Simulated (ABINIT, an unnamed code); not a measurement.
# SnS2 (P-3m1): G0W0 with ABINIT, start to end, part 2 of 3

Aim: the G0W0 gap of SnS2 (P-3m1) on PBE, step by step.

ABINIT 10.8.3; PBE and many-body steps on it, plane waves. Known limits of the many-body steps: not at the basis limit; no spin-orbit coupling; coarse k mesh.

So far. Step 2 (Ground state): The gap is indirect, with the least direct gap 0.44 eV higher.

**3. Bands along the symmetry lines**

Level of this step: DFT, PBE, plane waves, norm-conserving pseudopotentials (ABINIT).

Levels along a band path, at the cheap level, show where the edges lie and whether the meshes to come will hold them.

Contents of run.abi:

```
acell 3*1.0 Angstrom
rprim 
  3.645599877581 0.000000028408 0.000000000000
  -1.822799963392 3.157182091815 0.000000000000
  0.000000000000 0.000000000000 5.893400000000
ntypat 2
znucl 50 16
natom 3
typat 1 2 2
xred 
  -0.000000000000 0.000000000000 0.000000000000
  0.333333333333 0.666666666667 0.252241545298
  0.666666666667 0.333333333333 0.747758454702
pp_dirpath "pseudos"
pseudos "Sn.upf, S.upf"
ecut 38
iscf -2
irdden 1
kptopt 0
nkpt 75
kpt 
  0.00000000 0.00000000 0.00000000
  0.06250000 -0.00000000 0.00000000
  0.12500000 -0.00000001 0.00000000
  0.18750000 -0.00000001 0.00000000
  0.25000001 -0.00000001 0.00000000
  0.31250001 -0.00000001 0.00000000
  0.37500001 -0.00000002 0.00000000
  0.43750001 -0.00000002 0.00000000
  0.50000001 -0.00000002 0.00000000
  0.47916668 0.04166665 0.00000000
  0.45833334 0.08333331 0.00000000
  0.43750001 0.12499998 0.00000000
  0.41666667 0.16666665 0.00000000
  0.39583334 0.20833331 0.00000000
  0.37500001 0.24999998 0.00000000
  0.35416667 0.29166664 0.00000000
  0.33333334 0.33333331 0.00000000
  0.29166667 0.29166665 0.00000000
  0.25000000 0.24999998 0.00000000
  0.20833334 0.20833332 0.00000000
  0.16666667 0.16666665 0.00000000
  0.12500000 0.12499999 0.00000000
  0.08333334 0.08333333 0.00000000
  0.04166667 0.04166666 0.00000000
  0.00000000 0.00000000 0.00000000
  0.00000000 0.00000000 0.06250000
  0.00000000 0.00000000 0.12500000
  0.00000000 0.00000000 0.18750000
  0.00000000 0.00000000 0.25000000
  0.00000000 0.00000000 0.31250000
  0.00000000 0.00000000 0.37500000
  0.00000000 0.00000000 0.43750000
  0.00000000 0.00000000 0.50000000
  0.06250000 -0.00000000 0.50000000
  0.12500000 -0.00000001 0.50000000
  0.18750000 -0.00000001 0.50000000
  0.25000001 -0.00000001 0.50000000
  0.31250001 -0.00000001 0.50000000
  0.37500001 -0.00000002 0.50000000
  0.43750001 -0.00000002 0.50000000
  0.50000001 -0.00000002 0.50000000
  0.47916668 0.04166665 0.50000000
  0.45833334 0.08333331 0.50000000
  0.43750001 0.12499998 0.50000000
  0.41666667 0.16666665 0.50000000
  0.39583334 0.20833331 0.50000000
  0.37500001 0.24999998 0.50000000
  0.35416667 0.29166664 0.50000000
  0.33333334 0.33333331 0.50000000
  0.29166667 0.29166665 0.50000000
  0.25000000 0.24999998 0.50000000
  0.20833334 0.20833332 0.50000000
  0.16666667 0.16666665 0.50000000
  0.12500000 0.12499999 0.50000000
  0.08333334 0.08333333 0.50000000
  0.04166667 0.04166666 0.50000000
  0.00000000 0.00000000 0.50000000
  0.50000001 -0.00000002 0.50000000
  0.50000001 -0.00000002 0.43750000
  0.50000001 -0.00000002 0.37500000
  0.50000001 -0.00000002 0.31250000
  0.50000001 -0.00000002 0.25000000
  0.50000001 -0.00000002 0.18750000
  0.50000001 -0.00000002 0.12500000
  0.50000001 -0.00000002 0.06250000
  0.50000001 -0.00000002 0.00000000
  0.33333334 0.33333331 0.50000000
  0.33333334 0.33333331 0.43750000
  0.33333334 0.33333331 0.37500000
  0.33333334 0.33333331 0.31250000
  0.33333334 0.33333331 0.25000000
  0.33333334 0.33333331 0.18750000
  0.33333334 0.33333331 0.12500000
  0.33333334 0.33333331 0.06250000
  0.33333334 0.33333331 0.00000000
istwfk *1
nband 24
nbdbuf 2
tolwfr 1e-08
nstep 40
prtwf 0
prtvol 0
indata_prefix "in"
outdata_prefix "out"
tmpdata_prefix "tmp"
```

Command:

```sh
OMP_NUM_THREADS=1 mpirun -n 8 abinit run.abi > log
```

Numbers of over 12 decimals in the logs are rounded to 6 here.

What it wrote:

```text
.Version 10.8.3 of ABINIT. v10.8.2 released Aug 2026.

 Symmetries : space group P-3 m 1 (#164); Bravais hP (primitive hexag.)
[... echo of the input left out ...]
== DATASET  1 ==================================================================
-   mpi_nproc: 8, omp_nthreads: 1 (-1 if OMP is not activated)

--- !DatasetInfo
iteration_state: {dtset: 1, }
dimensions: {natom: 3, nkpt: 75, mband: 24, nsppol: 1, nspinor: 1, nspden: 1, mpw: 5185, }
cutoff_energies: {ecut:  38.0, pawecutdg:  -1.0, }
electrons: {nelect:   3.40000000E+01, charge:   0.00000000E+00, occopt:   1.00000000E+00, tsmear:   1.00000000E-02, }

 Real(R)+Recip(G) space primitive vectors, cartesian coordinates (Bohr,Bohr^-1):
 R(1)=  6.8891853  0.0000001  0.0000000  G(1)=  0.1451550  0.0838053  0.0000000
 R(2)= -3.4445927  5.9662095  0.0000000  G(2)= -0.0000000  0.1676106  0.0000000
 R(3)=  0.0000000  0.0000000 11.1369120  G(3)=  0.0000000  0.0000000  0.0897915
 Unit cell volume ucvol=  4.5775295E+02 bohr^3
 Angles (23,13,12)=  9.00000000E+01  9.00000000E+01  1.20000000E+02 degrees

 getcut: wavevector=  0.0000  0.0000  0.0000  ngfft=  40  40  64
         ecut(hartree)=     38.000   => boxcut(ratio)=   2.07090

--- Pseudopotential description ------------------------------------------------
- Sn Generated using ONCVPSP code by D. R. Hamann
- 50.00000  22.00000  171031                  znucl, zion, pspdat
12 -101130 2 -1 1628                          pspcod,pspxc,lmax,lloc,mmax
     nproj     2     2     2
  pspatm : epsatm=   27.31087254
         --- l  ekb(1:nproj) -->
             0    9.701792   -0.671203
             1    4.046855   -0.266328
             2   -2.346641   -0.600143
 pspatm: atomic psp has been read  and splines computed

- S Generated using ONCVPSP code by D. R. Hamann
- 16.00000   6.00000  220131                  znucl, zion, pspdat
12 -101130 2 -1 1148                          pspcod,pspxc,lmax,lloc,mmax
     nproj     2     2     2
  pspatm : epsatm=    9.04179067
         --- l  ekb(1:nproj) -->
[...]
pspatm: atomic psp has been read  and splines computed

--------------------------------------------------------------------------------

================================================================================
 prteigrs : about to open file out_EIG
 Non-SCF case, kpt    1 (  0.00000  0.00000  0.00000), residuals and eigenvalues=
  4.79E-09  2.70E-09  4.62E-09  2.79E-09  2.86E-09  3.48E-09  5.72E-09  3.57E-09
  4.23E-09  4.14E-09  3.80E-09  5.56E-09  2.27E-09  3.27E-09  2.52E-09  8.22E-09
  8.79E-09  5.65E-09  2.84E-09  1.88E-09  5.21E-09  9.91E-09  3.29E-08  3.23E-07
 -4.5655E+00 -2.9401E+00 -2.9401E+00 -2.9398E+00 -5.9583E-01 -5.9583E-01
 -5.9423E-01 -5.9325E-01 -5.9325E-01 -3.3108E-01 -2.5664E-01 -3.4532E-02
  1.5320E-01  1.5320E-01  1.6252E-01  1.6252E-01  1.7442E-01  2.4517E-01
[...]
Non-SCF case, kpt    2 (  0.06250 -0.00000  0.00000), residuals and eigenvalues=
[...]
Non-SCF case, kpt    3 (  0.12500 -0.00000  0.00000), residuals and eigenvalues=
[...]
Non-SCF case, kpt   74 (  0.33333  0.33333  0.06250), residuals and eigenvalues=
[...]
Non-SCF case, kpt   75 (  0.33333  0.33333  0.00000), residuals and eigenvalues=
[...]
4.5675E-02  4.5675E-02  5.7959E-02  1.2217E-01  1.2217E-01  2.4648E-01
  4.2709E-01  4.2709E-01  4.5783E-01  4.6667E-01  5.0571E-01  5.0571E-01

--- !ResultsGS
iteration_state: {dtset: 1, }
comment   : Summary of ground state results
lattice_vectors:
- [  6.8891853,   0.0000001,   0.0000000, ]
- [ -3.4445927,   5.9662095,   0.0000000, ]
- [  0.0000000,   0.0000000,  11.1369120, ]
lattice_lengths: [   6.88919,    6.88919,   11.13691, ]
lattice_angles: [ 90.000,  90.000, 120.000, ] # degrees, (23, 13, 12)
lattice_volume:   4.5775295E+02
convergence: {deltae:  0.000E+00, res2:  0.000E+00, residm:  9.996E-09, diffor:  0.000E+00, }
etotal    :  -2.43609114E+02
entropy   :   0.00000000E+00
fermie    :   1.74424017E-01
cartesian_stress_tensor: null
pressure_GPa: null
xred      :
- [  0.0000E+00,   0.0000E+00,   0.0000E+00, Sn]
- [  3.3333E-01,   6.6667E-01,   2.5224E-01,  S]
- [  6.6667E-01,   3.3333E-01,   7.4776E-01,  S]
cartesian_forces: null
force_length_stats: {min: null, max: null, mean: null, }

 Integrated electronic density in atomic spheres:
 ------------------------------------------------
 Atom  Sphere_radius  Integrated_density
[...]
================================================================================

 ----iterations are completed or convergence reached----

 Mean square residual over all n,k,spin=   50.344E-10; max=  99.959E-10
 reduced coordinates (array xred) for    3 atoms
[...]
0.333333333333      0.666666666667      0.252241545298
       0.666666666667      0.333333333333      0.747758454702

 cartesian coordinates (angstrom) at end:
    1      0.000000     0.000000     0.000000
    2     -1.6401e-08     2.104788     1.486560
    3      1.822800     1.052394     4.406840
 length scales=  1.889726125908  1.889726125908  1.889726125908 bohr
              =  1.000000000000  1.000000000000  1.000000000000 angstroms
 prteigrs : about to open file out_EIG
 Eigenvalues (hartree) for nkpt=  75  k points:
 kpt#   1, nband= 24, wtk=  1.00000, kpt=  0.0000  0.0000  0.0000 (reduced coord)
[...]
kpt#   2, nband= 24, wtk=  1.00000, kpt=  0.0625  0.0000  0.0000 (reduced coord)
[...]
kpt#   3, nband= 24, wtk=  1.00000, kpt=  0.1250 -0.0000  0.0000 (reduced coord)
[...]
kpt#  74, nband= 24, wtk=  1.00000, kpt=  0.3333  0.3333  0.0625 (reduced coord)
[...]
kpt#  75, nband= 24, wtk=  1.00000, kpt=  0.3333  0.3333  0.0000 (reduced coord)
[...]
-0.59226   -0.24074   -0.24074   -0.08687    0.04567    0.04567    0.05796    0.12217
   0.12217    0.24648    0.42709    0.42709    0.45783    0.46667    0.50571    0.50571

== END DATASET(S) ==============================================================
================================================================================

 -outvars: echo values of variables after computation  --------
            nband          24
             nkpt          75
          spgroup         164
 [... the other variables as echoed above ...]

 Calculation completed.
```

Numbers from this step:

| Quantity | Value |
| --- | --- |
| gap | 1.377 eV |
| k of the valence top | 0.0833, 0.0833, 0 |
| k of the conduction bottom | 0.5, 0, 0.3125 |
| least direct gap | 1.892 eV |

The gap is 1.377 eV, −0.071 eV from the run before at this level.

Electronic bands along the path, in eV, zero at the top of the highest filled band:

| point | band 14 | band 15 | band 16 | band 17 | band 18 | band 19 | band 20 | band 21 |
| --- | --- | --- | --- | --- | --- | --- | --- | --- |
| Γ | -0.60 | -0.35 | -0.35 | -0.03 | 1.90 | 3.69 | 5.44 | 5.44 |
| halfway | -2.17 | -1.81 | -0.21 | -0.14 | 2.58 | 4.66 | 6.12 | 6.24 |
| M | -2.77 | -2.50 | -1.08 | -0.29 | 1.70 | 4.45 | 5.88 | 6.04 |
| halfway | -3.13 | -2.72 | -1.19 | -1.13 | 2.04 | 5.76 | 6.09 | 6.69 |
| K | -3.53 | -3.20 | -1.45 | -1.45 | 1.93 | 6.85 | 6.85 | 7.68 |
| halfway | -3.25 | -1.27 | -1.16 | -0.17 | 2.72 | 5.68 | 5.73 | 6.39 |
| Γ | -0.60 | -0.35 | -0.35 | -0.03 | 1.90 | 3.69 | 5.44 | 5.44 |
| halfway | -0.66 | -0.66 | -0.27 | -0.27 | 2.61 | 3.73 | 5.31 | 5.31 |
| A | -0.70 | -0.70 | -0.21 | -0.21 | 3.10 | 3.76 | 5.18 | 5.18 |
| halfway | -1.66 | -1.63 | -1.33 | -0.40 | 2.31 | 5.14 | 6.25 | 6.37 |
| L | -2.33 | -1.83 | -0.75 | -0.66 | 1.43 | 4.65 | 5.47 | 6.34 |
| halfway | -3.39 | -2.59 | -0.58 | -0.41 | 2.30 | 5.10 | 5.83 | 6.25 |
| H | -4.06 | -3.58 | -0.37 | -0.37 | 2.97 | 5.26 | 5.26 | 6.99 |
| halfway | -2.58 | -1.76 | -0.87 | -0.76 | 2.71 | 5.34 | 6.32 | 6.32 |
| A | -0.70 | -0.70 | -0.21 | -0.21 | 3.10 | 3.76 | 5.18 | 5.18 |
| jump to L | -2.33 | -1.83 | -0.75 | -0.66 | 1.43 | 4.65 | 5.47 | 6.34 |
| halfway | -2.42 | -2.38 | -0.75 | -0.47 | 1.42 | 4.56 | 6.19 | 6.42 |
| M | -2.77 | -2.50 | -1.08 | -0.29 | 1.70 | 4.45 | 5.88 | 6.04 |
| jump to H | -4.06 | -3.58 | -0.37 | -0.37 | 2.97 | 5.26 | 5.26 | 6.99 |
| halfway | -3.83 | -3.40 | -0.90 | -0.90 | 2.42 | 5.99 | 5.99 | 7.36 |
| K | -3.53 | -3.20 | -1.45 | -1.45 | 1.93 | 6.85 | 6.85 | 7.68 |

**4. Empty states on the mesh, 3×3×2 mesh, 156 bands**

The sums over transitions need many empty states on a uniform mesh; this step solves for them.

Contents of run.abi:

```
acell 3*1.0 Angstrom
rprim 
  3.645599877581 0.000000028408 0.000000000000
  -1.822799963392 3.157182091815 0.000000000000
  0.000000000000 0.000000000000 5.893400000000
ntypat 2
znucl 50 16
natom 3
typat 1 2 2
xred 
  -0.000000000000 0.000000000000 0.000000000000
  0.333333333333 0.666666666667 0.252241545298
  0.666666666667 0.333333333333 0.747758454702
pp_dirpath "pseudos"
pseudos "Sn.upf, S.upf"
ecut 38
ngkpt 3 3 2
nshiftk 1
shiftk 0 0 0
kptopt 1
chksymbreak 0
irdden 1
istwfk *1
nband 156
prtvol 0
optdriver 6
gwr_task "HDIAGO"
paral_kgb 0
occopt 1
indata_prefix "in"
outdata_prefix "out"
tmpdata_prefix "tmp"
```

What it wrote:

```text
[banner, memory and clock lines left out]
.Version 10.8.3 of ABINIT. v10.8.2 released Aug 2026.

 Symmetries : space group P-3 m 1 (#164); Bravais hP (primitive hexag.)
[... echo of the input left out ...]
== DATASET  1 ==================================================================
-   mpi_nproc: 8, omp_nthreads: 1 (-1 if OMP is not activated)

--- !DatasetInfo
iteration_state: {dtset: 1, }
dimensions: {natom: 3, nkpt: 6, mband: 156, nsppol: 1, nspinor: 1, nspden: 1, mpw: 5179, }
cutoff_energies: {ecut:  38.0, pawecutdg:  -1.0, }
electrons: {nelect:   3.40000000E+01, charge:   0.00000000E+00, occopt:   1.00000000E+00, tsmear:   1.00000000E-02, }

.Using double precision arithmetic; gwpc =  8

- Reading GS density from: in_DEN

--- Pseudopotential description ------------------------------------------------
- Sn Generated using ONCVPSP code by D. R. Hamann
- 50.00000  22.00000  171031                  znucl, zion, pspdat
12 -101130 2 -1 1628                          pspcod,pspxc,lmax,lloc,mmax
     nproj     2     2     2
  pspatm : epsatm=   27.31087254
         --- l  ekb(1:nproj) -->
             0    9.701792   -0.671203
             1    4.046855   -0.266328
             2   -2.346641   -0.600143
 pspatm: atomic psp has been read  and splines computed

- S Generated using ONCVPSP code by D. R. Hamann
- 16.00000   6.00000  220131                  znucl, zion, pspdat
12 -101130 2 -1 1148                          pspcod,pspxc,lmax,lloc,mmax
     nproj     2     2     2
  pspatm : epsatm=    9.04179067
         --- l  ekb(1:nproj) -->
             0    6.774234    0.542270
             1    3.022426    0.737017
             2   -5.033160   -1.531047
 pspatm: atomic psp has been read  and splines computed

   1.54341143E+03                                ecore*ucvol(ha*bohr**3)

 Total charge density [el/Bohr^3]
)     Maximum=    3.3217E+00  at reduced coord.    0.9500    0.9000    0.9844
)     Minimum=    1.3322E-03  at reduced coord.    0.0000    0.0000    0.5000
   Integrated=    3.4000E+01

 === KS gaps after direct diagonalization ===
 Indirect band gap semiconductor
 Fundamental gap:     1.876 (eV)
   VBM:     4.746 (eV) at k: [ 0.0000E+00,  0.0000E+00,  0.0000E+00]
   CBM:     6.622 (eV) at k: [ 3.3333E-01,  0.0000E+00,  5.0000E-01]
 Direct gap:         1.925 (eV) at k: [ 0.0000E+00,  0.0000E+00,  0.0000E+00]

== END DATASET(S) ==============================================================

 -outvars: echo values of variables after computation  --------
           etotal      0.0000000000E+00
            nband         156
             nkpt           6
          spgroup         164
 [... the other variables as echoed above ...]

 Calculation completed.
```

This step gave:

* gap: 1.876 eV
* k of the valence top: 0, 0, 0
* k of the conduction bottom: 0.3333, 0, 0.5
* least direct gap: 1.925 eV
* k points computed: 6
* lowest point of the top converged band, above the valence top: 79.8344 eV

On this mesh the gap is 1.876 eV. The earlier step found 1.448 eV, so this mesh misses an edge.

**5. Screening, 3×3×2 mesh, 148 bands, screening to 149.7 eV**

The RPA dielectric matrix is built and inverted for each q.

This step: RPA screening on PBE, plane waves, norm-conserving pseudopotentials.

run.abi, as its differences from that of step 4:

```diff
@@ -21,10 +21,11 @@
 chksymbreak 0
-irdden 1
 istwfk *1
-nband 156
-prtvol 0
-optdriver 6
-gwr_task "HDIAGO"
-paral_kgb 0
 occopt 1
+irdwfk 1
+optdriver 3
+nband 148
+ecuteps 5.5
+inclvkb 2
+awtr 1
+symchi 1
 indata_prefix "in"
```

What it wrote:

```text
.Version 10.8.3 of ABINIT. v10.8.2 released Aug 2026.

 Symmetries : space group P-3 m 1 (#164); Bravais hP (primitive hexag.)
[... echo of the input left out ...]
== DATASET  1 ==================================================================
-   mpi_nproc: 8, omp_nthreads: 1 (-1 if OMP is not activated)

--- !DatasetInfo
iteration_state: {dtset: 1, }
dimensions: {natom: 3, nkpt: 6, mband: 148, nsppol: 1, nspinor: 1, nspden: 1, mpw: 5179, }
cutoff_energies: {ecut:  38.0, pawecutdg:  -1.0, }
electrons: {nelect:   3.40000000E+01, charge:   0.00000000E+00, occopt:   1.00000000E+00, tsmear:   1.00000000E-02, }

 SCREENING: Calculation of the susceptibility and dielectric matrices

 Based on a program developped by R.W. Godby, V. Olevano, G. Onida, and L. Reining.
 Incorporated in ABINIT by V. Olevano, G.-M. Rignanese, and M. Torrent.
.Using double precision arithmetic ; gwpc =  8

[... cell and pseudopotentials left out ...]
--------------------------------------------------------------------------------

 ==== K-mesh for the wavefunctions ====
 Number of points in the irreducible wedge :     6
[... list of points left out ...]
 Together with 12 symmetry operations and time-reversal symmetry
 yields    18 points in the full Brillouin Zone.

 ==== Q-mesh for the screening function ====
 Number of points in the irreducible wedge :     6
[... list of points left out ...]
 Together with 12 symmetry operations and time-reversal symmetry
 yields    18 points in the full Brillouin Zone.

 setmesh: FFT mesh size selected  =    24x   24x   45
          total number of points  =        25920

 vcoul_init : cutoff-mode = AUXILIARY_FUNCTION
 q-points for optical limit:   1
     1)      0.000010    0.000020    0.000030

- screening: taking advantage of time-reversal symmetry
- Maximum band index for partially occupied states nbvw = 17
- Remaining bands to be divided among processors   nbcw = 131
- Number of bands treated by each node ~16

 Number of electrons calculated from density =   34.0000; Expected =   34.0000
 average of density, n =  0.074276
 r_s =    1.4758
 omega_plasma =   26.2893 [eV]

 calculating chi0 at frequencies [eV] :
  1    0.000000E+00    0.000000E+00
  2    0.000000E+00    2.628933E+01

--------------------------------------------------------------------------------
  q-point number  1        q = ( 0.000000, 0.000000, 0.000000) [r.l.u.]
--------------------------------------------------------------------------------
[... chi0 elements left out ...]
 For q-point:  0.000010 0.000020 0.000030
  dielectric constant =  11.3857
  dielectric constant without local fields =  13.2591

  Average fulfillment of the sum rule on Im[epsilon] for q-point    1 :     68.54  [%]
[... wings left out ...]
  q-point number  2        q = ( 0.333333, 0.000000, 0.000000) [r.l.u.]
--------------------------------------------------------------------------------
[... chi0 elements left out ...]
  Average fulfillment of the sum rule on Im[epsilon] for q-point    2 :     72.88  [%]

 [... 4 further q-points ...]
```

This step gave:

```
ε∞ with local fields, on this mesh, along the program's q direction : 11.39
the same without local fields                                       : 13.26
plasma frequency                                                    : 26.29 eV
plane waves in the screening matrix                                 : 287
```

Local fields lower ε∞ by 14 %. On a Γ-centred mesh this coarse the value itself is usually too large, while a short band sum pulls it down.

(Part 2 of 3 ends here.)

[Paths, hosts, dates, memory and timing lines, banners, echoed tables and standing remarks are left out of the program output.]

[Logs are printed without paths, hosts, clocks, repeated set-up lines and the standing remarks that a program may print on its own settings, such as how far it seeks lower states.]

[Runs of the session that timed out or met a known fault of the program may be left out.]

[Hosts, paths, dates, database ids (printed as entryN), source tags and the programs' standing remarks are cut or masked in the printed files.]

[G0W0 gaps are taken among the corrected bands and points alone; a level outside them can change the order at an edge.]

[Where the unnamed code stands beside ABINIT at settings called matched, ABINIT's density can come from a denser mesh and the files from another edition; pairs whose starting gaps differed by over 0.03 eV were left out, so agreement reads better than it is.]
